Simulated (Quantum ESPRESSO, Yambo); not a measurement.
# Quasiparticle gap of MoSe2 (P6_3/mmc) in Yambo, part 2 of 3

How does a plane-wave GW calculation on MoSe2 (P6_3/mmc) run from the first input to the gap?

Quantum ESPRESSO 7.5 and Yambo 5.3.0; PBE and many-body steps on it, plane waves. Known limits of the many-body steps: not at the basis limit; no spin-orbit coupling; coarse k mesh.

So far. Step 2 (Ground state): The gap is indirect, with the least direct gap 0.60 eV higher. Step 3 (Bands along the symmetry lines): The gap is 0.843 eV, as in the run before at this level.

The database entry behind the starting cell has ideal inner coordinates that were not refined, so it need not match the best structure at ambient conditions.

## (4) Empty states on the mesh, 6×6×1 mesh, 189 bands

Level of this step: DFT, PBE, plane waves, norm-conserving pseudopotentials (Quantum ESPRESSO).

The sums over transitions need many empty states on a uniform mesh; this step solves for them.

The input, pw.in:

```
&control
  calculation = 'nscf'
  prefix = 'x'
  outdir = 'o'
  pseudo_dir = 'pseudo'
/
&system
  ibrav = 0
  nat = 6
  ntyp = 2
  ecutwfc = 104.0
  nbnd = 189
  force_symmorphic = .true.
/
&electrons
  conv_thr = 1e-9
  electron_maxstep = 80
  diago_full_acc = .true.
  diago_thr_init = 5e-6
/
ATOMIC_SPECIES
  Mo 95.95 Mo.upf
  Se 78.971 Se.upf
CELL_PARAMETERS angstrom
  3.2880000000 0.0000000000 0.0000000000
  -1.6440000000 2.8474915276 0.0000000000
  0.0000000000 0.0000000000 12.9000000000
ATOMIC_POSITIONS crystal
  Mo 0.3333333333 0.6666666667 0.2500000000
  Mo 0.6666666667 0.3333333333 0.7500000000
  Se 0.3333333333 0.6666666667 0.6202353616
  Se 0.6666666667 0.3333333333 0.1202353616
  Se 0.3333333333 0.6666666667 0.8797646383
  Se 0.6666666667 0.3333333333 0.3797646384
K_POINTS automatic
  6 6 1 0 0 0
```

On the command line:

```sh
OMP_NUM_THREADS=1 mpirun -n 8 pw.x -nk 4 -in pw.in > pw.out
```

The program printed:

```text
[banner, memory and clock lines left out]
Program PWSCF v.7.5 starts

     Atomic positions and unit cell read from directory:
     o/x.save/

     Message from routine setup:
     using ibrav=0 with symmetry is DISCOURAGED, use correct ibrav instead

     bravais-lattice index     =            0
     lattice parameter (alat)  =       6.2134  a.u.
     unit-cell volume          =     815.0431 (a.u.)^3
     number of atoms/cell      =            6
     number of atomic types    =            2
     number of electrons       =       124.00
     number of Kohn-Sham states=          189
     kinetic-energy cutoff     =     104.0000  Ry
     charge density cutoff     =     416.0000  Ry
     Exchange-correlation= PBE
                           (   1   4   3   4   0   0   0)

     celldm(1)=   6.213419  celldm(2)=   0.000000  celldm(3)=   0.000000
     celldm(4)=   0.000000  celldm(5)=   0.000000  celldm(6)=   0.000000

     crystal axes: (cart. coord. in units of alat)
               a(1) = (   1.000000   0.000000   0.000000 )
               a(2) = (  -0.500000   0.866025   0.000000 )
               a(3) = (   0.000000   0.000000   3.923358 )

     reciprocal axes: (cart. coord. in units 2 pi/alat)
               b(1) = (  1.000000  0.577350 -0.000000 )
               b(2) = (  0.000000  1.154701  0.000000 )
               b(3) = (  0.000000 -0.000000  0.254884 )
     Pseudo is Norm-conserving + core correction, Zval = 14.0
     Generated using ONCVPSP code by D. R. Hamann
     Using radial grid of 1640 points,  6 beta functions with:
     Pseudo is Norm-conserving + core correction, Zval = 24.0
     Generated using ONCVPSP code by D. R. Hamann
     Using radial grid of 1214 points,  6 beta functions with:
     Mo               14.00    95.95000     Mo( 1.00)
     Se               24.00    78.97100     Se( 1.00)

     12 Sym. Ops., with inversion, found

   Cartesian axes

     site n.     atom                  positions (alat units)
         1        Mo     tau(   1) = (  -0.0000000   0.5773503   0.9808394  )
         2        Mo     tau(   2) = (   0.5000000   0.2886751   2.9425182  )
         3        Se     tau(   3) = (  -0.0000000   0.5773503   2.4334052  )
         4        Se     tau(   4) = (   0.5000000   0.2886751   0.4717263  )
         5        Se     tau(   5) = (  -0.0000000   0.5773503   3.4516313  )
         6        Se     tau(   6) = (   0.5000000   0.2886751   1.4899525  )

     number of k points=     7
                       cart. coord. in units 2pi/alat
        k(    1) = (   0.0000000   0.0000000   0.0000000), wk =   0.0555556
        k(    2) = (   0.0000000   0.1924501   0.0000000), wk =   0.3333333
        k(    3) = (   0.0000000   0.3849002   0.0000000), wk =   0.3333333
        k(    4) = (   0.0000000  -0.5773503   0.0000000), wk =   0.1666667
        k(    5) = (   0.1666667   0.2886751   0.0000000), wk =   0.3333333
        k(    6) = (   0.1666667   0.4811252   0.0000000), wk =   0.6666667
        k(    7) = (   0.3333333   0.5773503   0.0000000), wk =   0.1111111

     Dense  grid:   116841 G-vectors     FFT dimensions: (  45,  45, 160)

     The potential is recalculated from file :
     o/x.save/charge-density

     Starting wfcs are   72 randomized atomic wfcs +  117 random wfcs

     Band Structure Calculation

     End of band structure calculation

          k = 0.0000 0.0000 0.0000 ( 14581 PWs)   bands (ev):

  -194.5484-194.5484-194.5484-194.5484-134.0470-134.0470-134.0470-134.0470
  -134.0470-134.0470-134.0470-134.0470-133.9988-133.9988-133.9988-133.9988
   -47.6119 -47.6119 -34.2403 -34.2403 -34.2403 -34.2403 -34.2400 -34.2400
   -34.2400 -34.2400 -34.1989 -34.1989 -34.1986 -34.1986 -34.1980 -34.1980
   -34.1977 -34.1977 -34.1836 -34.1832 -34.1815 -34.1812 -21.7761 -21.7760
[...]
[... 12 further rows ...]
[...]
65.1046  65.4116  65.5658  65.5658  65.6174

          k = 0.0000 0.1925 0.0000 ( 14561 PWs)   bands (ev):

  -194.5484-194.5484-194.5484-194.5484-134.0470-134.0470-134.0470-134.0470
  -134.0470-134.0470-134.0470-134.0470-133.9988-133.9988-133.9988-133.9988
[...]
[... 12 further rows ...]
[...]
63.7393  64.1972  64.4831  64.9635  64.9780

          k = 0.0000 0.3849 0.0000 ( 14586 PWs)   bands (ev):

  -194.5484-194.5484-194.5484-194.5484-134.0470-134.0470-134.0470-134.0470
  -134.0470-134.0470-134.0470-134.0470-133.9988-133.9988-133.9988-133.9988
[...]
20.8060  20.8501  21.0558  22.2190  22.9996  23.3342  24.4625  24.6957
     [... 12 further rows ...]
    60.3750  60.4849  60.7020  61.8367  62.1741  62.3113  62.7932  62.8302
    63.7555  63.9892  64.1628  64.6336  64.6824

          k = 0.0000-0.5774 0.0000 ( 14632 PWs)   bands (ev):

     [... further k-points ...]

     highest occupied, lowest unoccupied level (ev):    13.5667   14.4100

     XML data file, pseudopotentials, collected wavefunctions
```

Run time: 36 s. Hardware: 8 MPI ranks of Arm Neoverse V1, shared host; peak memory 1.4 GiB; 4.8 min of CPU time.

Numbers from this step:

```
gap                                                           : 0.8434 eV
k of the valence top                                          : 0, 0, 0
k of the conduction bottom                                    : 0.1667, 0.1667, 0
least direct gap                                              : 1.442 eV
k points computed                                             : 7
lowest point of the top converged band, above the valence top : 50.1402 eV
```

On this mesh the gap is 0.843 eV.

## (5) Conversion and set-up

This step: Yambo 5.3.0; conversion and set-up on PBE, plane waves, norm-conserving pseudopotentials.

The states are converted to the many-body program's format and the q mesh is built.

On the command line:

```sh
(cd o/x.save; p2y > p2y.log; mv SAVE ../..); yambo > setup.log
```

The program printed:

```text
 Yambo, version 5.3.0

 [02] CORE Variables Setup
 =========================

  [02.01] Unit cells
  ==================

  Cell kind             :  HCP
  Atoms in the cell     :  Mo  Se
  number of Mo atoms    :  2
  number of Se atoms    :   4

  List of atomic masses
  Mass of Mo    :  95.95000
  Mass of Se    :  78.97100

  List of atomic coordinates    : [cc]
  Mo1       : -0.31067E-09   3.5873       6.0944      order 1
  Mo2       :   3.10671   1.79366  18.28310  order 2
  Se1       : -0.31067E-09   3.5873       15.120      order 3
  Se2       :  3.106710  1.793660  2.931034  order 4
  Se3       : -0.31067E-09   3.5873       21.446      order 5
  Se4       :  3.106710  1.793660  9.257700  order 6

  Alat factors          :   6.21342   5.38098  24.37747 [a.u.]
  Direct lattice volume :  815.0431 [a.u.]
  Direct lattice vectors:  A[ 1 ]  A[ 2 ]  A[ 3 ]
   A[ 1 ]:  1.000000  0.000000  0.000000  [iru]
   6.213419  0.000000  0.000000  [cc]
   A[ 2 ]: -0.500000  1.000000  0.000000  [iru]
  -3.106710  5.380979  0.000000  [cc]
   A[ 3 ]:  0.000000  0.000000  1.000000  [iru]
    0.00000   0.00000  24.37747  [cc]

  Recip. lattice volume :  0.304340 [a.u.]
  Recip. lattice vectors:  B[ 1 ]  B[ 2 ]  B[ 3 ]
   B[ 1 ]:  1.000000  0.500000  0.000000  [iku]
   1.011228  0.583833 -0.000000  [cc]
   B[ 2 ]:  0.000000  1.000000  0.000000  [iku]
   0.000000  1.167666  0.000000  [cc]
   B[ 3 ]:  0.000000  0.000000  1.000000  [iku]
   0.000000 -0.000000  0.257746  [cc]

  [02.02] Symmetries
  ==================

  Inversion symmetry    : yes
  Spatial inversion     : yes
  Inversion index       :   7
  K-space Time-reversal : no
  Magnetic symmetries   : no
  Group table correct   : yes
  Symmetries units      :  [cc]

   [S  1]:   1.0000       0.0000       0.0000     -0.21799E-16   1.0000       0.0000       0.0000       0.0000       1.0000
   [S  2]:   1.0000       0.0000       0.0000     -0.21799E-16  -1.0000       0.0000       0.0000       0.0000      -1.0000
   [S  3]: -0.500000  0.866025  0.000000 -0.866025 -0.500000  0.000000  0.000000  0.000000  1.000000
[...]
[S 11]:  0.500000  0.866025  0.000000  0.866025 -0.500000  0.000000  0.000000  0.000000  1.000000
   [S 12]:  0.500000 -0.866025  0.000000 -0.866025 -0.500000  0.000000  0.000000  0.000000  1.000000

  [02.03] Reciprocal space
  ========================

  nG shells         :   5308
  nG charge         :  116841
  nG WFs            :  17445
  nC WFs            :  14634
  G-vecs. in first 80 shells:  [ Number ]
     1    3    5    7    9   15   27   39   41
    53   55   67   79   81   93   99  111  113
   125  137  149  161  163  169  181  193  205
[...]
799   811   823   835   859   871   877   889
  ...
  Shell energy in first 80 shells:  [ mHa ]
[...]
WF components:  14561
  K [3]          [rlu]:  0.000000  0.333333  0.000000
         WF components:  14586
  K [4]          [rlu]:  0.000000 -0.500000  0.000000
         WF components:  14632
  K [5]          [rlu]:  0.166667  0.166667  0.000000
         WF components:  14576
  K [6]          [rlu]:  0.166667  0.333333  0.000000
         WF components:  14634
  K [7]          [rlu]:  0.333333  0.333333  0.000000
         WF components:  14634

  [02.05] Energies & Occupations
  ==============================

  [X] === General ===
  [X] Electronic Temperature                        :  0.000000  0.000000 [eV K]
  [X] Bosonic    Temperature                        :  0.000000  0.000000 [eV K]
  [X] Finite Temperature mode                       : no
  [X] El. density                                   :  0.10267E+25 [cm-3]
  [X] Fermi Level                                   :  13.56666 [eV]

  [X] === Gaps and Widths ===
  [X] Conduction Band Min                           :  0.843367 [eV]
  [X] Valence Band Max                              :  0.000000 [eV]
  [X] Filled Bands                                  :   62
  [X] Empty Bands                                   :   63  189
  [X] Direct Gap                                    :  1.441689 [eV]
  [X] Direct Gap localized at k                     :   7
  [X] Indirect Gap                                  :  0.843367 [eV]
  [X] Indirect Gap between kpts                     :   1   5
  [X] Last valence band width                       :  1.264848 [eV]
  [X] 1st conduction band width                     :  1.650039 [eV]

  E @ K [1]:  [eV]
  -208.1150 -208.1150 -208.1150 -208.1150 -147.6136 -147.6136 -147.6136 -147.6136
[...]
[... 4 further rows ...]
[...]
occ @ K [1]
[...]
[... 4 further rows ...]
[...]
E @ K [2]:  [eV]
[...]
[... 4 further rows ...]
[...]
occ @ K [2]
[...]
E @ K [3]:  [eV]
[...]
occ @ K [3]
[...]
E @ K [4]:  [eV]
[...]
occ @ K [4]
[...]
E @ K [5]:  [eV]
[...]
occ @ K [5]
[...]
E @ K [6]:  [eV]
[...]
occ @ K [6]
[...]
E @ K [7]:  [eV]
[...]
[... 4 further rows ...]
[...]
occ @ K [7]
[...]
[... 4 further rows ...]
   0.000000  0.000000  0.000000  0.000000  0.000000  0.000000  0.000000  0.000000
   0.000000  0.000000  0.000000  0.000000  0.000000  0.000000  0.000000  0.000000

 [03] Transferred momenta grid and indexing
 ==========================================

 IBZ Q-points                                      :   7
 BZ  Q-points                                      :   36

 K/Q-points units:
 rlu = crystal or reduced units; cc = cartesian coordinates; iku = interal k-units

 Q [1]          [rlu]:  0.000000  0.000000  0.000000
 Q [2]          [rlu]: -0.41951E-17  0.16667       0.0000
 Q [3]          [rlu]: -0.83903E-17  0.33333       0.0000
 Q [4]          [rlu]:  0.12585E-16 -0.50000       0.0000
 Q [5]          [rlu]:  0.166667  0.166667  0.000000
 Q [6]          [rlu]:  0.166667  0.333333  0.000000
 Q [7]          [rlu]:  0.333333  0.333333  0.000000

  [03.01] X indexes
  =================

   [03.01.01] Sigma indexes
   ========================

 [06] Game Over & Game summary
```

(Continued in part 3 of 3.)

[Paths, hosts, dates, memory and timing lines, banners, echoed tables and standing remarks are left out of the program output.]

[Logs are printed without paths, hosts, clocks, repeated set-up lines and the standing remarks that a program may print on its own settings, such as how far it seeks lower states.]

[Runs of the session that timed out or met a known fault of the program may be left out.]

[Hosts, paths, dates, database ids (printed as entryN), source tags and the programs' standing remarks are cut or masked in the printed files.]
